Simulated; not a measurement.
# GaN (F-43m): Ca_Ga, q = −1, part 2 of 2

One charge state (−1) of a substitutional impurity in GaN (F-43m), run in a cell of 54 host atoms with 1 Ga taken out and 1 Ca put in.

Plane-wave PAW DFT, r2SCAN; relaxation and single points of a defect supercell at fixed charge in a uniform background.

So far: The structure; Relaxing the atoms, r2SCAN.

## 3. Single point

Level of this step: plane-wave PAW DFT, r2SCAN; single point of a charged defect supercell on the structure relaxed with r2SCAN; PAW set soft_1.

This run also reports how far each state near the gap is spread.

qm1.point/input.yaml reads:

```yaml
crystal:
  checkpoint: "../qm1.relax.run"
  host: checkpoint
total_charge: -1
basis:
  ecutwfc: 500
  xc_grid: 2
hamiltonian:
  xc: r2scan
  pseudopotentials: { kind: paw, paw: { folder: soft_1 } }
kpoints:
  mp_grid: { grid: [2, 2, 2], shift: [0.5, 0.5, 0.5] }
scf:
  occupations: { method: fixed }
  max_iter: 80
output:
  forces: true
  eigenvalues: true
  charged_corrections:
    epsilon: 6.0
    static_epsilon: 10.56
    defect_position: [0.333333, 0.666667, 0.666667]
  eigenstates: { localisation: true }
  populations: true
  band_densities: [{ bands: [v1, v1] }, { bands: [c1, c1] }]
  write_density: true
  write_potential: true
  volumetric_format: npy
checkpoint:
  read: "../qm1.relax.run"
  write: "../qm1.point.run"
  compress: false
  write_wavefunctions: false
  write_every: 100000
```

The run is started by

```bash
$ dft run input.yaml --threads 4 --pin off --max-ram 15073MiB --backend cpu --events-out ev --progress --plain --runs-dir out
```

Numbers of over 12 decimals in the logs are rounded to 6 here.

What it wrote:

```text
[...]
crystal.checkpoint: the structure is that of <dir>, a `relax` run, at its step 5: its result, under r2scan at a charge of -1 e; 54 atoms read, 0 with a starting moment; crystal.structure_sha256 for this input is
[...]
Crystal: 54 atoms, lattice volume = 614.353 Å³
Basis set: ecut = 500 eV, 15593 PW (Γ), exchange–correlation on 144×144×144 points (8 copies of the dense FFT grid, shifted against one another)
Bands: 296, of which v1, the nominal top of the filled ones, is band 242 counted from 1 (241 counted from 0)
Symmetry: 1 space group operations
[...]
k-points: 4 of 8 (time reversal used)
[...]
Stability of the state it starts from, as read at its close in the unpolarized treatment: not read negative (Ritz values of 1 − χ₀K, real part plus size of imaginary part, from 1.2 to 1.4, by its mixing steps under no symmetry)
[...]
SCF iter   1: F=—  HF=-110781.406623 eV  |F-HF|=—  |Δ(HF+E_count)|=         —  Δρ=9.20e-7  dr2=5.73e-9  dr2_τ=5.91e-10  ethr=3.74e-12  ⟨swp⟩=3.0  Hψ=2923  notcnv=0
[...]
SCF iter   2: F=-110781.406623 eV  HF=-110781.406623 eV  |F-HF|=3.64e-10  |Δ(HF+E_count)|=  6.11e-10  Δρ=5.86e-7  dr2=2.64e-9  dr2_τ=4.43e-11  ethr=1.18e-12  ⟨swp⟩=6.0  Hψ=5663  notcnv=0
SCF 1 converged in 2 iterations: F = -110781.406623 eV  dr2 = 2.64e-9
[...]
SCF converged after 2 iterations
Free energy (F): -110781.406623 eV
[...]
Internal energy: -110781.406623 eV  (E = F + TS)
E sigma→0 (E₀):  -110781.406623 eV
Fermi energy:    9.717148 eV
[...]
--- Forces (eV/Å), atoms counted from 1 ---
  atom   1  Ga    -0.00520871    -0.00047068    -0.00093772
  atom   2  N      0.00071994     0.00009681    -0.00090155
  [... 10 atoms left out ...]
  atom  13  Ga    -0.00288247    -0.00086617     0.00319839
  [... 4 atoms left out ...]
  atom  18  N      0.00075501    -0.00036639    -0.00071327
  [... 4 atoms left out ...]
  atom  23  Ga    -0.00446109     0.00146667    -0.00490144
  [... 1 atom left out ...]
  atom  25  Ga    -0.00024771    -0.00387491     0.00388507
  [... 4 atoms left out ...]
  atom  30  N     -0.00032442     0.00134494     0.00004898
  atom  31  Ga    -0.00333805    -0.00392229    -0.00050517
  [... 2 atoms left out ...]
  atom  34  N      0.00015577    -0.00129637    -0.00111252
  atom  35  Ca    -0.00090533     0.00099514    -0.00175104
  atom  36  N      0.00050648     0.00015243     0.00260952
  [... 16 atoms left out ...]
  atom  53  Ga     0.00129494    -0.00356093    -0.00412008
  [... 1 atom left out ...]
  max |Σ_I F_I| component: 3.53e-3 eV/Å
--- Charged-cell corrections in eV (Makov–Payne, q = -1.000 e, ε = 6.000 of the electrons, 10.560 with the ions) ---
[...]
E_corr1          = +0.407697  (monopole, q²α_M/2εL)
  F Makov-Payne    = n/a  (the rows are of the electrons' constant alone; dft place-levels tells what screens the charge)
[...]
--- Band table (eV) ---
[...]
[... further k-points left out ...]
--- Löwdin populations: 54 sites ---
  site symbol       q [e]
     0     Ga     12.1788
     1      N      5.8143
  [... 10 atoms left out ...]
    12     Ga     12.2089
  [... 4 atoms left out ...]
    17      N      5.9940
  [... 4 atoms left out ...]
    22     Ga     12.2087
  [... 1 atom left out ...]
    24     Ga     12.2089
  [... 4 atoms left out ...]
    29      N      5.9940
    30     Ga     12.2087
  [... 2 atoms left out ...]
    33      N      5.9940
    34     Ca      8.1812
    35      N      5.9942
  [... 16 atoms left out ...]
    52     Ga     12.2087
  [... 1 atom left out ...]
  spilling = 0.002245 (of n_electrons = 484.000000)
--- Band densities, each state counted as filled ---
  window                                       electrons  max residual (eV)  cut levels
  bands: [v1, v1]                               2.000000             1.6e-9           1
  bands: [c1, c1]                               2.000000             9.6e-6           0
```

Elapsed: 67 s, on 4 threads of Arm Neoverse V1, shared host; peak memory 4.3 GiB; 4.4 min of CPU time.

States next to the filling edge at the first k-point, on the run's own zero (eigenstates.tsv). The participation number counts the atoms that a state is spread over, of 54; bands count from 0.

```
spin  band  energy (eV)  occupation  participation  largest share on  share
both   236        8.908        2.00           30.5               N36   0.06
both   237        9.270        2.00           29.9               N30   0.07
both   238        9.270        2.00           30.0               N34   0.06
both   239        9.496        2.00            4.4               N36   0.45
both   240        9.701        2.00            7.8               N30   0.28
both   241        9.701        2.00            7.8               N34   0.30
both   242       12.382        0.00           51.9                N2   0.02
both   243       13.989        0.00           50.4              Ca35   0.03
both   244       14.129        0.00           49.3              Ga11   0.03
both   245       14.130        0.00           49.3              Ga15   0.03
both   246       14.185        0.00           46.9               N10   0.04
```

Under r2SCAN at the first k-point of a 2×2×2 shifted mesh, the highest filled state is spread over 8 of 54 atoms, and the lowest empty one, 2.68 eV above it, is spread over 52 of 54 atoms.

Valence electrons by atom (Löwdin), nearest atoms first, with the excess over far atoms of the same element, which can also hold differences between inequivalent host sites (the log counts sites from 0):

```
atom  distance from the centre (Å)  electrons  excess
Ca35                          0.01      8.181       -
 N36                          2.18      5.994   0.177
 N18                          2.18      5.994   0.177
 N30                          2.18      5.994   0.177
 N34                          2.18      5.994   0.177
Ga31                          3.19     12.209   0.033
Ga23                          3.20     12.209   0.033
Ga53                          3.20     12.209   0.033
```

Smooth density of the highest filled band in the ac plane at fractional y = 0.667, through the centre, with atoms of Ga and Ca within 0.45 Å of it.

Values in units of 1e-2 Å⁻³, 13 rows by 16 columns, each cell a mean:
```
0.9 0.2 0.0 0.0 0.0 0.2 0.1 0.1 0.1 0.0 0.1 0.2 0.0 0.1 0.1 0.2
0.5 0.4 0.5 0.1 0.1 0.1 0.2 0.1 0.0 0.0 0.1 0.2 0.2 0.1 0.1 0.6
0.6 2.2 4.2 1.1 0.9 0.4 0.2 0.3 0.2 0.0 0.2 0.4 0.7 0.8 0.1 0.4
0.3 1.0 4.5 2.6 2.7 3.6 0.5 0.2 0.2 0.1 0.2 0.1 0.2 0.9 0.3 0.5
1.4 0.2 0.6 0.9 0.4 2.1 4.2 0.8 0.1 0.0 0.3 0.2 0.0 0.1 0.1 0.6
0.0 0.1 0.0 0.1 0.2 1.0 2.0 0.9 0.1 0.0 0.0 0.0 0.0 0.0 0.0 0.0
0.1 0.1 0.1 0.0 0.1 1.3 4.9 4.1 0.7 0.0 0.0 0.0 0.1 0.0 0.0 0.0
0.0 0.0 0.1 0.1 0.1 0.3 1.2 2.3 0.7 0.1 0.3 0.0 0.1 0.0 0.0 0.0
0.1 0.0 0.0 0.0 0.2 1.9 0.2 0.6 0.8 0.3 1.6 0.9 0.0 0.0 0.0 0.0
0.0 0.0 0.0 0.0 0.0 0.3 0.2 0.1 0.4 0.2 0.2 0.5 0.1 0.0 0.0 0.0
0.0 0.0 0.0 0.0 0.0 0.2 0.9 0.6 0.1 0.0 0.3 1.2 0.9 0.1 0.0 0.0
0.0 0.1 0.1 0.0 0.0 0.0 0.3 0.8 0.3 0.0 0.1 0.4 0.9 1.0 0.3 0.1
1.0 0.0 0.0 0.0 0.1 0.3 0.1 0.3 0.3 0.1 0.5 0.1 0.3 1.1 0.5 1.1
```
Columns run along a (9.5 Å), rows up along c (9.5 Å). Atoms in or near the plane, at fractional coordinates: Ga at (0.00, 0.00), Ga at (0.00, 0.33), Ga at (0.00, 0.67), Ga at (0.33, 0.00), Ga at (0.33, 0.33), Ca at (0.33, 0.67), Ga at (0.67, 0.00), Ga at (0.67, 0.33), Ga at (0.67, 0.67).

Smooth density of the lowest empty band in the ac plane at fractional y = 0.667, through the centre, with atoms of Ga and Ca within 0.45 Å of it.

Ten even steps from '0' (-1.47 × 1e-2 Å⁻³) to '9' (1.05 × 1e-2 Å⁻³), each cell a mean:
```
457776776456666676357766666
667777777666666667777766666
666677776666666666666666666
666666666666666666666666666
667666666666766666668866666
666665555556666666667876666
666665566655666666666666666
266666566665566664256666663
457766666666666676457766676
667777666665666777767777777
666677766555566776666677776
666667776656566776666666776
668866777666666777668966777
668986677666766677667986677
666776676666676666766776676
066666664266666664266666662
257766676356666666357766776
777777777666666666667777777
666677776666666666666677776
667666776666666666666666776
679966777667866676668866777
667976677667876677667876677
666666666666666676666666666
267666664266666662066666663
```
Columns run along a (9.5 Å), rows up along c (9.5 Å). Atoms in or near the plane, at fractional coordinates: Ga at (0.00, 0.00), Ga at (0.00, 0.33), Ga at (0.00, 0.67), Ga at (0.33, 0.00), Ga at (0.33, 0.33), Ca at (0.33, 0.67), Ga at (0.67, 0.00), Ga at (0.67, 0.33), Ga at (0.67, 0.67).

Valence density in the ac plane at fractional y = 0.667, through the centre, with atoms of Ga and Ca within 0.45 Å of it. It is the smooth field of the valence electrons, not physical close to the nuclei.

Ten steps, logarithmic in the rise over the least value, from '_' (0 e/Å³) to '@' (36 e/Å³), each cell a mean:
```
@@##--..______::++%%##--..______::**@@##--..______::**
----::..________..--==::..________..--==::..________..
........__________........__________........__________
..::::..____________..::::..________..::::....________
..::::::..__________..::::::....____..::::::::..____..
..::::::......----::....::::::..::::..::::--::....::::
++::........::==++==--........::==**++::::::::::::==##
@@**::..____::==****++::____....==@@@@**::........++@@
%%##--..______--++**++==..______::++%%##--..______::**
----::..________::====--..________..----::..________..
........__________......____________........__________
..::::....__________......__________....::....________
..::::::::..______....::::..________..::::::::..______
....::--::......::....::::::......::....::--::....::::
++::::::::..::==**++::::::::::::==**++::::::::..::==**
@@**::........==%%@@**::........++@@@@**::........++@@
@@##--..______::**@@##--..____..::**@@##--..______::**
--==::..________..====::..________..====::..________..
........__________........__________........__________
..::::....________..::::....________..::::....________
..::::::::..______..::::::::..______..::::::::..______
....::--::....::::..::::--::....::::....::--::....::::
++::..::::..::==**++::::::::..::==**++::::::::::::==**
@@**::........==%%@@**::........++@@@@**::........++@@
```
Columns run along a (9.5 Å), rows up along c (9.5 Å). Atoms in or near the plane, at fractional coordinates: Ga at (0.00, 0.00), Ga at (0.00, 0.33), Ga at (0.00, 0.67), Ga at (0.33, 0.00), Ga at (0.33, 0.33), Ca at (0.33, 0.67), Ga at (0.67, 0.00), Ga at (0.67, 0.33), Ga at (0.67, 0.67).

From the caveats of place-levels on the r2SCAN run of this state at a 2×2×2 shifted mesh, each cut to its opening words:

- charge −1: it parts from the run at its places by a charge that spreads by about 1.5 Å along one vector (1.3 Å or more is wide), by its potential at epsilon 6, taken for [...]
- charge −1: its alignment with the host at atomic sites is doubtful: the mean over the far sites moves by +0.2329 eV from their farther parts to their nearer, more than [...]

## 4. Outcome

```yaml
charge: −1
total_moment: none, the run has no spin polarisation
energy_gained_in_the_first_finished_relaxation_of_this_state_as_set_up: 3.61 eV, from the randomly displaced start
largest_displacement_from_the_ideal_sites: 0.23 Å
neighbours_of_ca35: N 2.18, N 2.18, N 2.18, N 2.18, Ga 3.20, Ga 3.20, Ga 3.20, Ga 3.20, Ga 3.20, Ga 3.20, Ga 3.20, Ga 3.20, Ga 3.20, Ga 3.20 Å
move_of_ca35_off_its_site: 0.00 Å
highest_filled_state_at_the_first_k_point: spread over 8 of 54 atoms
lowest_empty_state_at_the_first_k_point: 2.68 eV above it, spread over 52 of 54 atoms
```

In words: At charge −1 the cell relaxes by 3.61 eV from its start (a figure that depends in part on that start) in its first finished relaxation; after the last one (r2SCAN) atoms stand up to 0.23 Å from the ideal sites; at the first k-point the highest filled state is spread over 8 of 54 atoms and the lowest empty one lies 2.68 eV above it. place-levels (r2SCAN) holds charge −1 at 0 μB, and puts (0/−1) at 0.41 eV above the valence top, with a gap of 2.17 eV. The energy fell by 3.609 eV from the randomly displaced start; against the sites as typed, N34 ends farthest off, by 0.23 Å, once the mean shift is taken out. Against a neutral run at the same places, place-levels reads the difference in charge as wide (1.55 Å where it is widest against the cell, wide from 1.35 Å); the carrier so read can be that of either run. Keep in mind: r2SCAN makes the gap too small and tends to spread out bound carriers.

[Logs are printed without paths, hosts, clocks, repeated set-up lines and the standing remarks that a program may print on its own settings, such as how far it seeks lower states.]

[Hosts, paths, dates, database ids (printed as entryN), source tags and the programs' standing remarks are cut or masked in the printed files.]

[A defect's name tells the site on which it was built; relaxed atoms can leave that site.]

[For some hosts the program warned that the k-mesh of the response run may be too coarse for force constants and the static dielectric constant; such warnings are not shown here.]
